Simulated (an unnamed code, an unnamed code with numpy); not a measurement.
# Electron–phonon renormalisation of the gap of BAs, part 4 of 5

Wanted: the zero-point renormalisation and temperature dependence of the gap of BAs. The cell was relaxed beforehand at this level; its volume lies 2.8 % under that of the starting entry.

unnamed code; DFT LDA, scalar-relativistic, plane waves, PAW.

So far, highest frequency on the path or at a solved wavevector (cm⁻¹): step 5 (phonons, k-mesh 10×10×10, q mesh 2×2×2) 741; step 10 (k-mesh 12×12×12, q mesh 3×3×3) 736.

## (11) Reference at rest, 54 atoms

System of this step: BAs. The cell holds 54 atoms: 27 B and 27 As. Its edges and angles: a = 10.038 Å, b = 10.038 Å, c = 10.038 Å, α = 60.0°, β = 60.0°, γ = 60.0°. It derives from BAs, repeated 3×3×3.

File input.yaml:

```yaml
crystal:
  lattice:
    - [0.0, 7.0981197831, 7.0981197831]
    - [7.0981197831, 0.0, 7.0981197831]
    - [7.0981197831, 7.0981197831, 0.0]
  atoms:
    - { symbol: B, position: [0.0, 0.0, 0.0] }
    - { symbol: B, position: [0.3333333333, 0.0, 0.0] }
    - { symbol: B, position: [0.6666666667, 0.0, 0.0] }
    - { symbol: B, position: [0.0, 0.3333333333, 0.0] }
    - { symbol: B, position: [0.3333333333, 0.3333333333, 0.0] }
    - { symbol: B, position: [0.6666666667, 0.3333333333, 0.0] }
    - { symbol: B, position: [0.0, 0.6666666667, 0.0] }
    - { symbol: B, position: [0.3333333333, 0.6666666667, 0.0] }
    - { symbol: B, position: [0.6666666667, 0.6666666667, 0.0] }
    - { symbol: B, position: [0.0, 0.0, 0.3333333333] }
    - { symbol: B, position: [0.3333333333, 0.0, 0.3333333333] }
    - { symbol: B, position: [0.6666666667, 0.0, 0.3333333333] }
    - { symbol: B, position: [0.0, 0.3333333333, 0.3333333333] }
    - { symbol: B, position: [0.3333333333, 0.3333333333, 0.3333333333] }
    - { symbol: B, position: [0.6666666667, 0.3333333333, 0.3333333333] }
    - { symbol: B, position: [0.0, 0.6666666667, 0.3333333333] }
    - { symbol: B, position: [0.3333333333, 0.6666666667, 0.3333333333] }
    - { symbol: B, position: [0.6666666667, 0.6666666667, 0.3333333333] }
    - { symbol: B, position: [0.0, 0.0, 0.6666666667] }
    - { symbol: B, position: [0.3333333333, 0.0, 0.6666666667] }
    - { symbol: B, position: [0.6666666667, 0.0, 0.6666666667] }
    - { symbol: B, position: [0.0, 0.3333333333, 0.6666666667] }
    - { symbol: B, position: [0.3333333333, 0.3333333333, 0.6666666667] }
    - { symbol: B, position: [0.6666666667, 0.3333333333, 0.6666666667] }
    - { symbol: B, position: [0.0, 0.6666666667, 0.6666666667] }
    - { symbol: B, position: [0.3333333333, 0.6666666667, 0.6666666667] }
    - { symbol: B, position: [0.6666666667, 0.6666666667, 0.6666666667] }
    - { symbol: As, position: [0.25, 0.25, 0.25] }
    - { symbol: As, position: [0.5833333333, 0.25, 0.25] }
    - { symbol: As, position: [0.9166666667, 0.25, 0.25] }
    - { symbol: As, position: [0.25, 0.5833333333, 0.25] }
    - { symbol: As, position: [0.5833333333, 0.5833333333, 0.25] }
    - { symbol: As, position: [0.9166666667, 0.5833333333, 0.25] }
    - { symbol: As, position: [0.25, 0.9166666667, 0.25] }
    - { symbol: As, position: [0.5833333333, 0.9166666667, 0.25] }
    - { symbol: As, position: [0.9166666667, 0.9166666667, 0.25] }
    - { symbol: As, position: [0.25, 0.25, 0.5833333333] }
    - { symbol: As, position: [0.5833333333, 0.25, 0.5833333333] }
    - { symbol: As, position: [0.9166666667, 0.25, 0.5833333333] }
    - { symbol: As, position: [0.25, 0.5833333333, 0.5833333333] }
    - { symbol: As, position: [0.5833333333, 0.5833333333, 0.5833333333] }
    - { symbol: As, position: [0.9166666667, 0.5833333333, 0.5833333333] }
    - { symbol: As, position: [0.25, 0.9166666667, 0.5833333333] }
    - { symbol: As, position: [0.5833333333, 0.9166666667, 0.5833333333] }
    - { symbol: As, position: [0.9166666667, 0.9166666667, 0.5833333333] }
    - { symbol: As, position: [0.25, 0.25, 0.9166666667] }
    - { symbol: As, position: [0.5833333333, 0.25, 0.9166666667] }
    - { symbol: As, position: [0.9166666667, 0.25, 0.9166666667] }
    - { symbol: As, position: [0.25, 0.5833333333, 0.9166666667] }
    - { symbol: As, position: [0.5833333333, 0.5833333333, 0.9166666667] }
    - { symbol: As, position: [0.9166666667, 0.5833333333, 0.9166666667] }
    - { symbol: As, position: [0.25, 0.9166666667, 0.9166666667] }
    - { symbol: As, position: [0.5833333333, 0.9166666667, 0.9166666667] }
    - { symbol: As, position: [0.9166666667, 0.9166666667, 0.9166666667] }
kpoints:
  mp_grid: { grid: [2, 2, 2] }
hamiltonian:
  xc: lda
scf:
  occupations: { method: gaussian, width: 0.01 }
  n_extra_bands: 13
output:
  stress: true
  eigenvalues: true
  eigenstates:
    kpoints:
      - [0.0, 0.0, 0.0]
      - [1.0, 0.204427724, 0.204427724]
      - [0.204427724, 1.0, 0.204427724]
      - [0.204427724, 0.204427724, 1.0]
```

Run with:

```
$ dft run input.yaml --threads 16 --pin off --max-ram 61440MiB --backend cuda --events-out ev --progress --plain --runs-dir out
```

Numbers of over 12 decimals in the logs are rounded to 6 here.

The log of the run:

```text
[...]
Crystal: 54 atoms, lattice volume = 715.253 Å³
Basis set: ecut = 420 eV, 13851 PW (Γ)
Bands: 256, of which v1, the nominal top of the filled ones, is band 243 counted from 1 (242 counted from 0)
Symmetry: 648 space group operations
[...]
k-points: 3 of 8
[...]
SCF iter   1: F=—  HF=-132934.886438 eV  |F-HF|=—  |Δ(HF+E_count)|=         —  Δρ=7.08e-3  dr2=3.42e-1  ethr=1.77e-3  ⟨swp⟩=5.7  Hψ=2928  notcnv=0
[...]
SCF iter   7: F=-132934.759833 eV  HF=-132934.759833 eV  |F-HF|=3.40e-8  |Δ(HF+E_count)|=   3.76e-8  Δρ=2.08e-6  dr2=3.00e-8  ethr=2.06e-11  ⟨swp⟩=8.3  Hψ=2941  notcnv=0
SCF 1 converged in 7 iterations: F = -132934.759833 eV  dr2 = 3.00e-8
[...]
SCF converged after 7 iterations
Free energy (F): -132934.759833 eV
[...]
Internal energy: -132934.759833 eV  (E = F + TS)
E sigma→0 (E₀):  -132934.759833 eV
Fermi energy:    11.907019 eV
[...]
```

Elapsed: 4.7 s, on 1 × NVIDIA GB200 with 16 threads of Arm Neoverse V2, shared host; peak memory 1.4 GiB; 4.7 s of CPU time.

This step gave:

| Item | Value |
| --- | --- |
| free energy | -132934.7598 eV |
| pressure | 0.05142 GPa |
| energy per atom | -2461.7548 eV |

From the run's Fermi level; bands 1 to 243 are filled. Levels at the listed points:

| k1 | k2 | k3 | band 241 (eV) | band 242 (eV) | band 243 (eV) | band 244 (eV) | band 245 (eV) | band 246 (eV) |
| --- | --- | --- | --- | --- | --- | --- | --- | --- |
| 0 | 0 | 0 | -0.6041 | -0.6041 | -0.6041 | 0.6041 | 0.6041 | 0.6041 |
| 1 | 0.2044 | 0.2044 | -1.089 | -1.064 | -1.064 | 0.4966 | 0.906 | 1.163 |
| 0.2044 | 1 | 0.2044 | -1.089 | -1.064 | -1.064 | 0.4966 | 0.906 | 1.163 |
| 0.2044 | 0.2044 | 1 | -1.089 | -1.064 | -1.064 | 0.4966 | 0.906 | 1.163 |

The run ends at a pressure of 0.05 GPa.

## (12) The gap's renormalisation, supercell 3×3×3, supercell k mesh 2×2×2

This step: DFT LDA, scalar-relativistic, plane waves, PAW (unnamed code with numpy post-processing).

Numbers from this step:

* atoms: 54
* zero point renormalisation: -87.9 meV
* Fröhlich term left out: -1.4 meV at 0 K: isotropic Froehlich term of the waves longer than the supercell, not in the shifts above

## (13) Another volume, V/V0 0.985

A slightly different volume, for the modes' and the gap's change with it.

This step: DFT LDA, scalar-relativistic, plane waves, PAW (unnamed code).

System of this step: BAs. Symmetry: F-43m, No. 216, cubic system. The conventional cell has a = 4.708 Å, b = 4.708 Å, c = 4.708 Å, α = 90.00°, β = 90.00°, γ = 90.00°. Nearest to B lie 4 As at 2.04 Å. As has 4 B at 2.04 Å nearest. Farther neighbours are not listed.

File input.yaml:

```yaml
crystal:
  lattice:
    - [0.0, 2.3541500791, 2.3541500791]
    - [2.3541500791, 0.0, 2.3541500791]
    - [2.3541500791, 2.3541500791, 0.0]
  atoms:
    - { symbol: B, position: [0.0, 0.0, 0.0] }
    - { symbol: As, position: [0.75, 0.75, 0.75] }
kpoints:
  mp_grid: { grid: [12, 12, 12] }
hamiltonian:
  xc: lda
scf:
  occupations: { method: fixed }
output:
  forces: true
  stress: true
  eigenvalues: true
```

The log of the run:

```text
[...]
GPU FFT provider: cuFFT
GPU libraries: cuBLAS 13.8.1, cuFFT 12.4.0, cuSOLVER 12.3.2
[...]
Crystal: 2 atoms, lattice volume = 26.094 Å³
Basis set: ecut = 420 eV, 531 PW (Γ)
Bands: 13, of which v1, the nominal top of the filled ones, is band 9 counted from 1 (8 counted from 0)
Symmetry: 24 space group operations
[...]
k-points: 72 of 1728 (time reversal used)
[...]
GPU buffer pool allocated for 13824 grid points (all kernels)
[...]
SCF iter   1: F=—  HF=-4923.530884 eV  |F-HF|=—  |Δ(HF+E_count)|=         —  Δρ=7.26e-3  dr2=1.33e-2  ethr=1.77e-3  ⟨swp⟩=4.3  Hψ=4769  notcnv=0  defer=109
[...]
SCF iter   6: F=-4923.526220 eV  HF=-4923.526220 eV  |F-HF|=2.42e-9  |Δ(HF+E_count)|=   2.01e-7  Δρ=1.17e-5  dr2=1.35e-8  ethr=5.56e-10  ⟨swp⟩=4.6  Hψ=4699  notcnv=0
SCF 1 converged in 6 iterations: F = -4923.526220 eV  dr2 = 1.35e-8
[...]
SCF converged after 6 iterations
Free energy (F): -4923.526220 eV
[...]
Internal energy: -4923.526220 eV  (E = F + TS)
E sigma→0 (E₀):  -4923.526220 eV
Fermi energy:    11.544522 eV
[...]
--- Stress (GPa, compression-positive) ---
        2.301810       0.000000      -0.000000
       -0.000000       2.301810       0.000000
       -0.000000       0.000000       2.301810
  P = ⅓ Tr σ = 2.3018 GPa (23.018 kbar)
--- Band table (eV; the first three rows and the last of 72) ---
  k-point 0: bands = [... 5 lower, -4.2474, 11.5445, 11.5445, 11.5445, 14.8546, 14.8546, 14.8546, 16.7520]
  k-point 1: bands = [... 5 lower, -4.1291, 10.4914, 11.3151, 11.3151, 15.0535, 15.1554, 15.1554, 17.3147]
  k-point 2: bands = [... 5 lower, -3.7777, 8.5252, 10.8328, 10.8328, 15.0058, 15.7755, 15.7755, 18.5350]
  k-point 71: bands = [... 5 lower, 0.2767, 3.4230, 5.7799, 6.0870, 16.7586, 17.6428, 18.3520, 18.8699]
```

The job ended after 1.3 s (1 × NVIDIA GB200 with 16 threads; peak memory 1 GiB; 1.9 s of CPU time).

Numbers from this step:

| Property | Result |
| --- | --- |
| free energy | -4923.5262 eV |
| pressure | 2.302 GPa |
| energy per atom | -2461.7631 eV |
| volume per atom | 13.05 Å³ |
| gap on the ground-state mesh | 1.096 eV |
| direct gap on the ground-state mesh | 3.310 eV |

At this level the gap is 1.10 eV on the k-mesh of the self-consistent run, which can miss the band edges.

## (14) Band edges at this volume, V/V0 0.985

input.yaml, the sections that differ from step 13:

```yaml
scf:
  occupations: { method: gaussian, width: 0.01 }
  n_extra_bands: 8
output:
  eigenvalues: true
  eigenstates: { kpoints: [[0.0, 0.0, 0.0], [0.0, 0.401475908, 0.401475908]] }
checkpoint:
  read: start.run
  write: ck
  compress: false
  write_wavefunctions: false
  write_every: 100000
# crystal, kpoints, hamiltonian: as in step 13
```

The log of the run:

```text
[...]
GPU FFT provider: cuFFT
GPU libraries: cuBLAS 13.8.1, cuFFT 12.4.0, cuSOLVER 12.3.2
[...]
Crystal: 2 atoms, lattice volume = 26.094 Å³
Basis set: ecut = 420 eV, 531 PW (Γ)
Bands: 17, of which v1, the nominal top of the filled ones, is band 9 counted from 1 (8 counted from 0)
Symmetry: 24 space group operations
[...]
k-points: 72 of 1728 (time reversal used)
[...]
Stability of the state it starts from, as read at its close in the unpolarized treatment: not read negative (Ritz values of 1 − χ₀K, real part plus size of imaginary part, from 1.0 to 2.0, by its mixing steps under the symmetry group of the SCF that read it)
[...]
GPU buffer pool allocated for 13824 grid points (all kernels)
[...]
SCF iter   2: F=-4923.526220 eV  HF=-4923.526220 eV  |F-HF|=8.55e-11  |Δ(HF+E_count)|=   8.57e-9  Δρ=5.56e-6  dr2=2.74e-9  ethr=7.48e-11  ⟨swp⟩=3.4  Hψ=4067  notcnv=0
SCF 1 converged in 2 iterations: F = -4923.526220 eV  dr2 = 2.74e-9
[...]
SCF converged after 2 iterations
Free energy (F): -4923.526220 eV
[...]
Internal energy: -4923.526220 eV  (E = F + TS)
E sigma→0 (E₀):  -4923.526220 eV
Fermi energy:    12.092651 eV
[...]
--- Band table (eV; the first three rows and the last of 72) ---
  k-point 0: bands = [... 5 lower, -4.2474, 11.5445, 11.5445, 11.5445, 14.8546, 14.8546, 14.8546, 16.7520, ... 4 higher]
  k-point 1: bands = [... 5 lower, -4.1291, 10.4914, 11.3150, 11.3150, 15.0535, 15.1554, 15.1554, 17.3147, ... 4 higher]
  k-point 2: bands = [... 5 lower, -3.7777, 8.5252, 10.8328, 10.8328, 15.0058, 15.7755, 15.7755, 18.5350, ... 4 higher]
  k-point 71: bands = [... 5 lower, 0.2767, 3.4230, 5.7799, 6.0870, 16.7586, 17.6428, 18.3520, 18.8699, ... 4 higher]
```

The job ended after 1.4 s (1 × NVIDIA GB200 with 16 threads; peak memory 1 GiB; 2.1 s of CPU time).

From the run's Fermi level; bands 1 to 9 are filled. Levels at the listed points:

| k1 | k2 | k3 | band 7 (eV) | band 8 (eV) | band 9 (eV) | band 10 (eV) | band 11 (eV) | band 12 (eV) |
| --- | --- | --- | --- | --- | --- | --- | --- | --- |
| 0 | 0 | 0 | -0.5481 | -0.5481 | -0.5481 | 2.762 | 2.762 | 2.762 |
| 0 | 0.4015 | 0.4015 | -7.984 | -4.572 | -4.572 | 0.543 | 1.607 | 10.15 |

## (15) Phonons, k-mesh 12×12×12, q mesh 3×3×3 (run 2)

input.yaml, the sections that differ from step 14:

```yaml
scf:
  occupations: { method: fixed }
output:
  eigenvalues: true
phonons:
  method: dfpt
  qmesh: [3, 3, 3]
  temperatures: { t_max: 1000, t_step: 50 }
  qpath:
    path:
      - [[0.0, 0.0, 0.0], [0.5, 0.0, 0.5], [0.5, 0.25, 0.75], [0.375, 0.375, 0.75], [0.0, 0.0, 0.0], [0.5, 0.5, 0.5], [0.625, 0.25, 0.625], [0.5, 0.25, 0.75], [0.5, 0.5, 0.5], [0.375, 0.375, 0.75]]
      - [[0.625, 0.25, 0.625], [0.5, 0.0, 0.5]]
    npoints: 10
# crystal, kpoints, hamiltonian: as in step 14
# checkpoint: removed
```

The log of the run:

```text
[...]
Crystal: 2 atoms, lattice volume = 26.094 Å³
Basis set: ecut = 420 eV, 531 PW (Γ), exchange–correlation on 48×48×48 points (8 copies of the dense FFT grid, shifted against one another)
Bands: 13, of which v1, the nominal top of the filled ones, is band 9 counted from 1 (8 counted from 0)
Symmetry: 24 space group operations
k-points: 72 of 1728 (time reversal used)
[...]
optical modes at Γ + LO–TO along q̂ = [0.0000, 1.0000, 0.0000]:
      ω (cm⁻¹)  modes    IR ((D/Å)²/amu)
        710.76      2             1.6594
        715.72      1             0.8297
  optical modes at Γ + LO–TO along q̂ = [0.0000, 0.0000, 1.0000]:
      ω (cm⁻¹)  modes    IR ((D/Å)²/amu)
        710.76      2             1.6594
        715.72      1             0.8297
--- Phonons (arbitrary-q DFPT): 4 irreducible q on the 3×3×3 mesh ---
[...]
interpolated dispersion: 103 rows × 6 modes
[...]
[key lines of the parts left out:]
SCF converged after 8 iterations
Free energy (F): -4923.526220 eV
Fermi energy:    11.544510 eV
```

Elapsed: 4.5 s, on 1 × NVIDIA GB200 with 16 threads; peak memory 1.3 GiB; 22 s of CPU time.

LO-TO term included. Phonon branches along the path, in cm⁻¹:

| point | branch 1 | branch 2 | branch 3 | branch 4 | branch 5 | branch 6 |
| --- | --- | --- | --- | --- | --- | --- |
| Γ | 0 | 0 | 0 | 711 | 711 | 716 |
| halfway | 151 | 151 | 236 | 682 | 682 | 736 |
| X | 191 | 191 | 324 | 643 | 643 | 749 |
| halfway | 204 | 214 | 309 | 643 | 650 | 742 |
| W | 216 | 253 | 278 | 643 | 657 | 733 |
| halfway | 202 | 248 | 289 | 644 | 657 | 735 |
| K | 188 | 247 | 295 | 646 | 655 | 737 |
| halfway | 133 | 173 | 241 | 687 | 692 | 723 |
| Γ | 0 | 0 | 0 | 711 | 711 | 716 |
| halfway | 111 | 111 | 228 | 698 | 698 | 722 |
| L | 139 | 139 | 316 | 686 | 686 | 723 |
| halfway | 165 | 207 | 302 | 667 | 674 | 728 |
| U | 188 | 247 | 295 | 646 | 655 | 737 |
| halfway | 202 | 248 | 289 | 644 | 657 | 735 |
| W | 216 | 253 | 278 | 643 | 657 | 733 |
| halfway | 175 | 218 | 297 | 661 | 672 | 728 |
| L | 139 | 139 | 316 | 686 | 686 | 723 |
| halfway | 165 | 207 | 302 | 667 | 674 | 728 |
| K | 188 | 247 | 295 | 646 | 655 | 737 |
| jump to U | 188 | 247 | 295 | 646 | 655 | 737 |
| halfway | 190 | 210 | 316 | 644 | 646 | 745 |
| X | 191 | 191 | 324 | 643 | 643 | 749 |

The phonon branches as a text plot (rows in cm⁻¹):

```
    733 | ***********************   *****************************
    702 |****                ************
    671 |    ***     **** ***            ****** **************
    640 |       ***********                   *******        ****
    609 |
    577 |
    546 |
    515 |
    484 |
    453 |
    421 |
    390 |
    359 |
    328 |       ****                     **            ***     **
    296 |      *    ** ***             **  *******  ***   *****
    265 |     *       *   ***                 *   **         *
    234 |    *      ** *** * *        *      * ***  *       * *
    203 |   *   **********  * *      *      *  *******    **  ***
    172 |     **          ** * *           ****      ***  ****
    140 |  ***              ***     *  *****          ****
    109 | **                  ***    **
     78 | *                    **   *
     47 |*                      ** *
     16 |                        ***
         Γ       X    W  K        Γ      L     U  W     L   K|U X
```

Between step 10 and this run (V/V0 0.985) the value for the highest frequency on the path or at a solved wavevector moves from 736 cm⁻¹ to 749 cm⁻¹.

## (16) Another volume, V/V0 1.015

A slightly different volume, for the modes' and the gap's change with it.

The cell differs from the one that the last finished run ended in (a 3.329 → 3.363 Å, b 3.329 → 3.363 Å, c 3.329 → 3.363 Å).

input.yaml, the sections that differ from step 15:

```yaml
crystal:
  lattice:
    - [0.0, 2.3778114644, 2.3778114644]
    - [2.3778114644, 0.0, 2.3778114644]
    - [2.3778114644, 2.3778114644, 0.0]
  atoms:
    - { symbol: B, position: [0.0, 0.0, 0.0] }
    - { symbol: As, position: [0.75, 0.75, 0.75] }
output:
  forces: true
  stress: true
  eigenvalues: true
# kpoints, hamiltonian, scf: as in step 15
# phonons: removed
```

The log of the run:

```text
[...]
GPU FFT provider: cuFFT
GPU libraries: cuBLAS 13.8.1, cuFFT 12.4.0, cuSOLVER 12.3.2
[...]
Crystal: 2 atoms, lattice volume = 26.888 Å³
Basis set: ecut = 420 eV, 531 PW (Γ)
Bands: 13, of which v1, the nominal top of the filled ones, is band 9 counted from 1 (8 counted from 0)
Symmetry: 24 space group operations
[...]
--- Band table (eV; the first three rows and the last of 72) ---
  k-point 0: bands = [... 5 lower, -4.4582, 11.0555, 11.0555, 11.0555, 14.3261, 14.3261, 14.3261, 15.8744]
  k-point 1: bands = [... 5 lower, -4.3431, 10.0160, 10.8339, 10.8339, 14.4815, 14.6171, 14.6171, 16.4834]
  k-point 2: bands = [... 5 lower, -4.0014, 8.0871, 10.3662, 10.3662, 14.3796, 15.2211, 15.2211, 17.7719]
  k-point 71: bands = [... 5 lower, -0.1074, 3.0712, 5.4771, 5.7772, 16.2599, 16.9843, 17.7937, 18.1899]
[key lines of the parts left out:]
SCF converged after 6 iterations
Free energy (F): -4923.526398 eV
Fermi energy:    11.055537 eV
P = ⅓ Tr σ = -2.1155 GPa (-21.155 kbar)
```

Run time: 1.3 s. Hardware: 1 × NVIDIA GB200 with 16 threads; peak memory 1 GiB.

This step gave:

```
free energy                         : -4923.5264 eV
pressure                            : -2.115 GPa
energy per atom                     : -2461.7632 eV
volume per atom                     : 13.44 Å³
gap on the ground-state mesh        : 1.124 eV
direct gap on the ground-state mesh : 3.271 eV
```

Between step 13 and this run (V/V0 1.015) the value for the gap on the ground-state mesh moves from 1.10 eV to 1.12 eV.

## (17) Band edges at this volume, V/V0 1.015

input.yaml, the sections that differ from step 16:

```yaml
scf:
  occupations: { method: gaussian, width: 0.01 }
  n_extra_bands: 8
output:
  eigenvalues: true
  eigenstates: { kpoints: [[0.0, 0.0, 0.0], [0.0, 0.401475908, 0.401475908]] }
checkpoint:
  read: start.run
  write: ck
  compress: false
  write_wavefunctions: false
  write_every: 100000
# crystal, kpoints, hamiltonian: as in step 16
```

The log of the run:

```text
[...]
GPU FFT provider: cuFFT
GPU libraries: cuBLAS 13.8.1, cuFFT 12.4.0, cuSOLVER 12.3.2
[...]
Crystal: 2 atoms, lattice volume = 26.888 Å³
Basis set: ecut = 420 eV, 531 PW (Γ)
Bands: 17, of which v1, the nominal top of the filled ones, is band 9 counted from 1 (8 counted from 0)
Symmetry: 24 space group operations
[...]
k-points: 72 of 1728 (time reversal used)
[...]
--- Band table (eV; the first three rows and the last of 72) ---
  k-point 0: bands = [... 5 lower, -4.4582, 11.0555, 11.0555, 11.0555, 14.3261, 14.3261, 14.3261, 15.8744, ... 4 higher]
  k-point 1: bands = [... 5 lower, -4.3431, 10.0160, 10.8339, 10.8339, 14.4815, 14.6171, 14.6171, 16.4834, ... 4 higher]
  k-point 2: bands = [... 5 lower, -4.0014, 8.0871, 10.3661, 10.3661, 14.3796, 15.2211, 15.2211, 17.7719, ... 4 higher]
  k-point 71: bands = [... 5 lower, -0.1074, 3.0712, 5.4771, 5.7772, 16.2599, 16.9843, 17.7937, 18.1899, ... 4 higher]
[key lines of the parts left out:]
SCF converged after 2 iterations
Free energy (F): -4923.526398 eV
Fermi energy:    11.617441 eV
```

Wall time 2.4 s (1 × NVIDIA GB200 with 16 threads); peak memory 1 GiB; 2.4 s of CPU time.

From the run's Fermi level; bands 1 to 9 are filled. Levels at the listed points:

| k1 | k2 | k3 | band 7 (eV) | band 8 (eV) | band 9 (eV) | band 10 (eV) | band 11 (eV) | band 12 (eV) |
| --- | --- | --- | --- | --- | --- | --- | --- | --- |
| 0 | 0 | 0 | -0.5619 | -0.5619 | -0.5619 | 2.709 | 2.709 | 2.709 |
| 0 | 0.4015 | 0.4015 | -7.886 | -4.465 | -4.465 | 0.5559 | 1.615 | 9.881 |

(Continued in part 5 of 5.)

[Launcher and loader lines and one remark on files are left out of these logs.]

[Logs are printed without paths, hosts, clocks, repeated set-up lines and the standing remarks that a program may print on its own settings, such as how far it seeks lower states.]

[Hosts, paths, dates, database ids (printed as entryN), source tags and the programs' standing remarks are cut or masked in the printed files.]
